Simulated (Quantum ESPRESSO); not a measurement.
# TbO2: a ladder in the functional

How much do the magnetic results of TbO2 hang on the functional?

Program: Quantum ESPRESSO 7.5. Level of theory: LDA; plane waves with SSSP 1.3 efficiency PBE potentials, no spin-orbit coupling (settings of the first rung). Results are calculated unless marked as measured.

## (1) The structure

Symmetry: Fm-3m, No. 225, cubic system. Conventional cell: a = 5.220 Å, b = 5.220 Å, c = 5.220 Å, α = 90.00°, β = 90.00°, γ = 90.00°. Nearest to Tb lie 8 O at 2.26 Å. Nearest to O lie 4 Tb at 2.26 Å. Farther neighbours and most contacts between anions are not listed.

The cell comes from the Crystallography Open Database.

## (2) Rung 1, start ferro +

ASE passes magmoms on as starting_magnetization. pw.x reads values of 1 or more as Bohr magnetons; where all are smaller, it reads them as fractions of the valence charge.

pw.py reads:

```python
from ase import Atoms
from ase.calculators.espresso import Espresso, EspressoProfile

atoms = Atoms(['Tb', 'O', 'O'],
    cell=[[0.0, 2.61, 2.61],
         [2.61, 0.0, 2.61],
         [2.61, 2.61, 0.0]],
    scaled_positions=[[0.0, 0.0, 0.0],
         [0.25, 0.25, 0.25],
         [0.75, 0.75, 0.75]],
    pbc=True,
    magmoms=[6.0, 0.0, 0.0])
input_data = {
    'control': {'calculation': 'scf', 'prefix': 'pwscf', 'outdir': './tmp', 'disk_io': 'nowf', 'tprnfor': True, 'tstress': True},
    'system': {'ecutwfc': 55.0, 'ecutrho': 440.0, 'nbnd': 23, 'input_dft': 'pz', 'occupations': 'smearing', 'smearing': 'mp', 'degauss': 0.00999582, 'nspin': 2},
    'electrons': {'conv_thr': 6e-09, 'electron_maxstep': 150, 'mixing_beta': 0.3},
}
atoms.calc = Espresso(
    profile=EspressoProfile(command='mpirun -n 2 pw.x -nk 2', pseudo_dir='pseudo'),
    pseudopotentials={'O': 'O.pbe-n-kjpaw_psl.0.1.UPF', 'Tb': 'Tb.paw.z_19.atompaw.wentzcovitch.v1.2.upf'},
    input_data=input_data,
    kpts=(8, 8, 8),
    koffset=(0, 0, 0))
atoms.get_potential_energy()
energy = atoms.calc.results['free_energy']
print(f'free energy: {energy:.6f} eV')
print('site moments (muB):', atoms.get_magnetic_moments().round(3))
```

Command:

```sh
$ OMP_NUM_THREADS=1 python3 pw.py > pw.log
```

The log of the run:

```text
free energy: -10821.846339 eV
site moments (muB): [6.218 0.336 0.336]

--- espresso.pwo ---
Program PWSCF v.7.5 starts

Warning: card &CELL ignored
Warning: card &FCP ignored
Warning: card &RISM ignored

     file Tb.paw.z_19.atompaw.wentzcovitch.v1.2.upf: wavefunction(s)  6S 0P 5D 0D 4F 0F renormalized
     file O.pbe-n-kjpaw_psl.0.1.UPF: wavefunction(s)  2P renormalized

     IMPORTANT: XC functional enforced from input :
     Exchange-correlation= PZ
                           (   1   1   0   0   0   0   0)
     Any further DFT definition will be discarded
     Please, verify this is what you really want

     Message from routine setup:
     using ibrav=0 with symmetry is DISCOURAGED, use correct ibrav instead

     K-points division:     npool     =       2
     Subspace diagonalization in iterative solution of the eigenvalue problem:

     bravais-lattice index     =            0
     lattice parameter (alat)  =       6.9752  a.u.
     unit-cell volume          =     239.9651 (a.u.)^3
     number of atoms/cell      =            3
     number of atomic types    =            2
     number of electrons       =        31.00
     number of Kohn-Sham states=           23
     kinetic-energy cutoff     =      55.0000  Ry
     charge density cutoff     =     440.0000  Ry
     scf convergence threshold =      6.0E-09
     mixing beta               =       0.3000
     number of iterations used =            8  plain     mixing
     Exchange-correlation= PZ
                           (   1   1   0   0   0   0   0)

     celldm(1)=   6.975163  celldm(2)=   0.000000  celldm(3)=   0.000000
     celldm(4)=   0.000000  celldm(5)=   0.000000  celldm(6)=   0.000000

     crystal axes: (cart. coord. in units of alat)
               a(1) = (   0.000000   0.707107   0.707107 )
               a(2) = (   0.707107   0.000000   0.707107 )
               a(3) = (   0.707107   0.707107   0.000000 )

     reciprocal axes: (cart. coord. in units 2 pi/alat)
               b(1) = ( -0.707107  0.707107  0.707107 )
               b(2) = (  0.707107 -0.707107  0.707107 )
               b(3) = (  0.707107  0.707107 -0.707107 )

     PseudoPot. # 1 for Tb read from file:
     Tb.paw.z_19.atompaw.wentzcovitch.v1.2.upf
     Pseudo is Projector augmented-wave + core cor, Zval = 19.0

     PseudoPot. # 2 for O  read from file:
     O.pbe-n-kjpaw_psl.0.1.UPF
     Pseudo is Projector augmented-wave + core cor, Zval =  6.0

     atomic species   valence    mass     pseudopotential
     Tb               19.00   158.92535     Tb( 1.00)
     O                 6.00    15.99900     O ( 1.00)

     Starting magnetic structure
     atomic species   magnetization
     Tb              0.316
     O               0.000

     48 Sym. Ops., with inversion, found

   Cartesian axes

     site n.     atom                  positions (alat units)
         1        Tb     tau(   1) = (   0.0000000   0.0000000   0.0000000  )
         2        O      tau(   2) = (   0.3535534   0.3535534   0.3535534  )
         3        O      tau(   3) = (   1.0606602   1.0606602   1.0606602  )

     number of k points=    29  Methfessel-Paxton smearing, width (Ry)=  0.0100
                       cart. coord. in units 2pi/alat
        k(    1) = (   0.0000000   0.0000000   0.0000000), wk =   0.0019531
        k(    2) = (   0.0883883   0.0883883  -0.0883883), wk =   0.0156250
        k(    3) = (   0.1767767   0.1767767  -0.1767767), wk =   0.0156250
        k(    4) = (   0.2651650   0.2651650  -0.2651650), wk =   0.0156250
        k(    5) = (  -0.3535534  -0.3535534   0.3535534), wk =   0.0078125
        [... 24 further k-points ...]

     Dense  grid:    37461 G-vectors     FFT dimensions: (  48,  48,  48)

     Smooth grid:    13323 G-vectors     FFT dimensions: (  36,  36,  36)

     Generating pointlists ...
     new r_m :   0.2526 (alat units)  1.7620 (a.u.) for type    1
     new r_m :   0.2526 (alat units)  1.7620 (a.u.) for type    2

     Initial potential from superposition of free atoms

     starting charge      30.9956, renormalised to      31.0000
     Starting wfcs are   40 randomized atomic wfcs
     Checking if some PAW data can be deallocated...

     Self-consistent Calculation

     iteration #  1     ecut=    55.00 Ry     beta= 0.30
     Davidson diagonalization with overlap
     ethr =  1.00E-02,  avg # of iterations =  2.3

     total energy              =    -794.76626478 Ry
     estimated scf accuracy    <       1.97450665 Ry

     total magnetization       =     7.00 Bohr mag/cell
     absolute magnetization    =     7.01 Bohr mag/cell

     iteration #  2     ecut=    55.00 Ry     beta= 0.30
     Davidson diagonalization with overlap
     ethr =  6.37E-03,  avg # of iterations =  1.6

     total energy              =    -792.77628576 Ry
     estimated scf accuracy    <      27.27779471 Ry

     total magnetization       =     0.57 Bohr mag/cell
     absolute magnetization    =     0.58 Bohr mag/cell

     [... further iterations left out ...]

     iteration # 24     ecut=    55.00 Ry     beta= 0.30
     Davidson diagonalization with overlap
     ethr =  9.58E-11,  avg # of iterations =  1.5
     Minimization algorithm failed to find Fermi energy: reverting to bisection
     Possible cause: smearing is larger than the electronic band-gap.

     WARNING: integrated charge=    31.00000561, expected=    31.00000000

     total energy              =    -795.39110490 Ry
     estimated scf accuracy    <       0.00000001 Ry

     total magnetization       =     7.00 Bohr mag/cell
     absolute magnetization    =     7.00 Bohr mag/cell

     iteration # 25     ecut=    55.00 Ry     beta= 0.30
     Davidson diagonalization with overlap
     ethr =  4.01E-11,  avg # of iterations =  1.9
     Minimization algorithm failed to find Fermi energy: reverting to bisection
     Possible cause: smearing is larger than the electronic band-gap.

     Magnetic moment per site  (integrated on atomic sphere of radius R)
     atom   1 (R=0.253)  charge= 14.6844  magn=  6.2178
     atom   2 (R=0.253)  charge=  6.0373  magn=  0.3357
     atom   3 (R=0.253)  charge=  6.0373  magn=  0.3357

     End of self-consistent calculation

     [... lines left out ...]
     the Fermi energy is    12.7434 ev

!    total energy              =    -795.39110490 Ry
     total all-electron energy =     -1013.084890 Ry
     estimated scf accuracy    <          5.1E-10 Ry
     smearing contrib. (-TS)   =       0.00096367 Ry
     internal energy E=F+TS    =    -795.39206857 Ry

     The total energy is F=E-TS. E is the sum of the following terms:
     one-electron contribution =    -112.78676878 Ry
     hartree contribution      =      80.67405030 Ry
     xc contribution           =     -40.42072219 Ry
     ewald contribution        =    -246.27915993 Ry
     one-center paw contrib.   =    -476.57946797 Ry

     total magnetization       =     7.00 Bohr mag/cell
     absolute magnetization    =     7.00 Bohr mag/cell

     convergence has been achieved in  25 iterations

     Forces acting on atoms (cartesian axes, Ry/au):

     atom    1 type  1   force =    -0.00000000    0.00000000    0.00000000
     atom    2 type  2   force =     0.00000000    0.00000000    0.00000000
     atom    3 type  2   force =     0.00000000   -0.00000000    0.00000000

     Total force =     0.000000     Total SCF correction =     0.000000

     Computing stress (Cartesian axis) and pressure

          total   stress  (Ry/bohr**3)                   (kbar)     P=        6.15
   0.00004177  -0.00000000  -0.00000000            6.15       -0.00       -0.00
  -0.00000000   0.00004177   0.00000000           -0.00        6.15        0.00
   0.00000000  -0.00000000   0.00004177            0.00       -0.00        6.15

=------------------------------------------------------------------------------=
   JOB DONE.
=------------------------------------------------------------------------------=
```

Elapsed: 62 s, on 2 MPI ranks of Intel Xeon Platinum 8375C at 2.90GHz (Ice Lake), shared host; peak memory 0.63 GiB; 2.1 min of CPU time.

Spin moment in the atom's sphere by atom:

```csv
atom,spin moment in the atom's sphere (μB)
Tb1,6.22
O2,0.34
O3,0.34
```

Read from the output:

```
magnetization : 7.001 μB
final state   : ferromagnetic
```

## (3) Rung 1, start antiferro q=(0,0,1/2) +-

The wavevector q is in fractions of the reciprocal vectors of the crystal's primitive cell, as the cells of these inputs are built from it; moments change sign between cells as cos(2π q·R).

pw.py reads:

```python
from ase import Atoms
from ase.calculators.espresso import Espresso, EspressoProfile

atoms = Atoms(['Tb', 'Tb', 'O', 'O', 'O', 'O'],
    cell=[[0.0, 2.61, 2.61],
         [2.61, 0.0, 2.61],
         [5.22, 5.22, 0.0]],
    scaled_positions=[[0.0, 0.0, 0.0],
         [0.0, 0.0, 0.5],
         [0.25, 0.25, 0.125],
         [0.25, 0.25, 0.625],
         [0.75, 0.75, 0.375],
         [0.75, 0.75, 0.875]],
    pbc=True,
    magmoms=[6.0, -6.0, 0.0, 0.0, 0.0, 0.0])
input_data = {
    'control': {'calculation': 'scf', 'prefix': 'pwscf', 'outdir': './tmp', 'disk_io': 'nowf', 'tprnfor': True, 'tstress': True},
    'system': {'ecutwfc': 55.0, 'ecutrho': 440.0, 'nbnd': 39, 'input_dft': 'pz', 'occupations': 'smearing', 'smearing': 'mp', 'degauss': 0.00999582, 'nspin': 2},
    'electrons': {'conv_thr': 1.2e-08, 'electron_maxstep': 150, 'mixing_beta': 0.3},
}
atoms.calc = Espresso(
    profile=EspressoProfile(command='mpirun -n 2 pw.x -nk 2', pseudo_dir='pseudo'),
    pseudopotentials={'O': 'O.pbe-n-kjpaw_psl.0.1.UPF', 'Tb': 'Tb.paw.z_19.atompaw.wentzcovitch.v1.2.upf'},
    input_data=input_data,
    kpts=(8, 8, 4),
    koffset=(0, 0, 0))
atoms.get_potential_energy()
energy = atoms.calc.results['free_energy']
print(f'free energy: {energy:.6f} eV')
print('site moments (muB):', atoms.get_magnetic_moments().round(3))
```

espresso.pwi reads:

```
&CONTROL
   calculation      = 'scf'
   tstress          = .true.
   tprnfor          = .true.
   outdir           = './tmp'
   prefix           = 'pwscf'
   disk_io          = 'nowf'
   pseudo_dir       = 'pseudo'
/
&SYSTEM
   nbnd             = 39
   ecutwfc          = 55.0
   ecutrho          = 440.0
   occupations      = 'smearing'
   degauss          = 0.00999582
   smearing         = 'mp'
   nspin            = 2
   input_dft        = 'pz'
   starting_magnetization(1) = 6.0
   starting_magnetization(2) = -6.0
   starting_magnetization(3) = 0.0
   ntyp             = 3
   nat              = 6
   ibrav            = 0
/
&ELECTRONS
   electron_maxstep = 150
   conv_thr         = 1.2e-08
   mixing_beta      = 0.3
/
&IONS
/
&CELL
/
&FCP
/
&RISM
/
ATOMIC_SPECIES
Tb  158.92535 Tb.paw.z_19.atompaw.wentzcovitch.v1.2.upf
Tb1 158.92535 Tb.paw.z_19.atompaw.wentzcovitch.v1.2.upf
O  15.999 O.pbe-n-kjpaw_psl.0.1.UPF

K_POINTS automatic
8 8 4  0 0 0

CELL_PARAMETERS angstrom
0.00000000000000 2.61000000000000 2.61000000000000
2.61000000000000 0.00000000000000 2.61000000000000
5.22000000000000 5.22000000000000 0.00000000000000

ATOMIC_POSITIONS angstrom
Tb  0.0000000000 0.0000000000 0.0000000000  
Tb1 2.6100000000 2.6100000000 0.0000000000  
O  1.3050000000 1.3050000000 1.3050000000  
O  3.9150000000 3.9150000000 1.3050000000  
O  3.9150000000 3.9150000000 3.9150000000  
O  6.5250000000 6.5250000000 3.9150000000
```

Command:

```sh
$ OMP_NUM_THREADS=1 python3 pw.py > pw.log
```

The log of the run:

```text
     [... lines left out ...]
free energy: -21643.796099 eV
site moments (muB): [ 6.188 -6.187  0.125 -0.125 -0.125  0.125]
--- espresso.pwo ---
Program PWSCF v.7.5 starts
     [... lines left out ...]
     number of atoms/cell      =            6
     [... lines left out ...]
     number of electrons       =        62.00
     number of Kohn-Sham states=           39
     kinetic-energy cutoff     =      55.0000  Ry
     charge density cutoff     =     440.0000  Ry
     scf convergence threshold =      1.2E-08
     [... lines left out ...]
     12 Sym. Ops., with inversion, found
     [... lines left out ...]
     number of k points=    35  Methfessel-Paxton smearing, width (Ry)=  0.0100
     [... lines left out ...]
     iteration # 22     ecut=    55.00 Ry     beta= 0.30
     [... lines left out ...]
     Magnetic moment per site  (integrated on atomic sphere of radius R)
     atom   1 (R=0.253)  charge= 14.6880  magn=  6.1875
     atom   2 (R=0.253)  charge= 14.6880  magn= -6.1874
     atom   3 (R=0.253)  charge=  6.0348  magn=  0.1249
     atom   4 (R=0.253)  charge=  6.0348  magn= -0.1249
     atom   5 (R=0.253)  charge=  6.0348  magn= -0.1249
     atom   6 (R=0.253)  charge=  6.0348  magn=  0.1249
     [... lines left out ...]
     the Fermi energy is    12.5097 ev
!    total energy              =   -1590.78981105 Ry
     [... lines left out ...]
     estimated scf accuracy    <          3.2E-09 Ry
     smearing contrib. (-TS)   =       0.00001271 Ry
     [... lines left out ...]
     total magnetization       =    -0.00 Bohr mag/cell
     absolute magnetization    =    13.05 Bohr mag/cell
     convergence has been achieved in  22 iterations
     [... lines left out ...]
     Total force =     0.002758     Total SCF correction =     0.000039
     [... lines left out ...]
          total   stress  (Ry/bohr**3)                   (kbar)     P=        0.74
     [... lines left out ...]
```

The job ended after 3.5 min (2 MPI ranks; peak memory 1.1 GiB; 7 min of CPU time).

Spin moment in the atom's sphere by atom:

```csv
atom,spin moment in the atom's sphere (μB)
Tb1,6.19
Tb2,-6.19
O3,0.12
O4,-0.12
O5,-0.12
O6,0.12
```

This step gave:

```
magnetization : 0 μB
final state   : antiferromagnetic
```

## (4) Rung 2, start ferro +

pw.py reads:

```python
from ase import Atoms
from ase.calculators.espresso import Espresso, EspressoProfile

atoms = Atoms(['Tb', 'O', 'O'],
    cell=[[0.0, 2.61, 2.61],
         [2.61, 0.0, 2.61],
         [2.61, 2.61, 0.0]],
    scaled_positions=[[0.0, 0.0, 0.0],
         [0.25, 0.25, 0.25],
         [0.75, 0.75, 0.75]],
    pbc=True,
    magmoms=[6.0, 0.0, 0.0])
input_data = {
    'control': {'calculation': 'scf', 'prefix': 'pwscf', 'outdir': './tmp', 'disk_io': 'nowf', 'tprnfor': True, 'tstress': True},
    'system': {'ecutwfc': 55.0, 'ecutrho': 440.0, 'nbnd': 23, 'input_dft': 'pbesol', 'occupations': 'smearing', 'smearing': 'mp', 'degauss': 0.00999582, 'nspin': 2},
    'electrons': {'conv_thr': 6e-09, 'electron_maxstep': 150, 'mixing_beta': 0.3},
}
atoms.calc = Espresso(
    profile=EspressoProfile(command='mpirun -n 2 pw.x -nk 2', pseudo_dir='pseudo'),
    pseudopotentials={'O': 'O.pbe-n-kjpaw_psl.0.1.UPF', 'Tb': 'Tb.paw.z_19.atompaw.wentzcovitch.v1.2.upf'},
    input_data=input_data,
    kpts=(8, 8, 8),
    koffset=(0, 0, 0))
atoms.get_potential_energy()
energy = atoms.calc.results['free_energy']
print(f'free energy: {energy:.6f} eV')
print('site moments (muB):', atoms.get_magnetic_moments().round(3))
```

Command:

```sh
$ OMP_NUM_THREADS=1 python3 pw.py > pw.log
```

The log of the run:

```text
     [... lines left out ...]
free energy: -10935.861770 eV
site moments (muB): [6.243 0.328 0.328]
--- espresso.pwo ---
Program PWSCF v.7.5 starts
     [... lines left out ...]
     number of atoms/cell      =            3
     [... lines left out ...]
     number of electrons       =        31.00
     number of Kohn-Sham states=           23
     kinetic-energy cutoff     =      55.0000  Ry
     charge density cutoff     =     440.0000  Ry
     scf convergence threshold =      6.0E-09
     [... lines left out ...]
     48 Sym. Ops., with inversion, found
     [... lines left out ...]
     number of k points=    29  Methfessel-Paxton smearing, width (Ry)=  0.0100
     [... lines left out ...]
     Minimization algorithm failed to find Fermi energy: reverting to bisection
     [... lines left out ...]
     iteration # 47     ecut=    55.00 Ry     beta= 0.30
     [... lines left out ...]
     Magnetic moment per site  (integrated on atomic sphere of radius R)
     atom   1 (R=0.253)  charge= 14.6796  magn=  6.2427
     atom   2 (R=0.253)  charge=  6.0485  magn=  0.3285
     atom   3 (R=0.253)  charge=  6.0485  magn=  0.3285
     [... lines left out ...]
     the Fermi energy is    12.8310 ev
     [... lines left out ...]
!    total energy              =    -803.77108523 Ry
     [... lines left out ...]
     estimated scf accuracy    <          2.2E-09 Ry
     smearing contrib. (-TS)   =       0.00009878 Ry
     [... lines left out ...]
     total magnetization       =     7.00 Bohr mag/cell
     absolute magnetization    =     7.00 Bohr mag/cell
     convergence has been achieved in  47 iterations
     [... lines left out ...]
     Total force =     0.000000     Total SCF correction =     0.000000
     [... lines left out ...]
          total   stress  (Ry/bohr**3)                   (kbar)     P=       50.16
     [... lines left out ...]
```

Run time: 2.4 min. Hardware: 2 MPI ranks; peak memory 0.63 GiB; 4.8 min of CPU time.

This step gave:

```yaml
magnetization: 7 μB
final_state: ferromagnetic
largest_moment: 6.243 μB
```

[end of part 1 of 3]

[Logs and program files are shortened in this print: banners, set-up blocks, solver, clock and traceback lines can be left out without a mark of their own.]

[Logs are printed without paths, hosts, clocks, repeated set-up lines and the standing remarks that a program may print on its own settings, such as how far it seeks lower states.]

[Hosts, paths, dates, database ids (printed as entryN), source tags and the programs' standing remarks are cut or masked in the printed files.]

[Where a cell is said to come from a database of computed structures, the database is the Materials Project.]
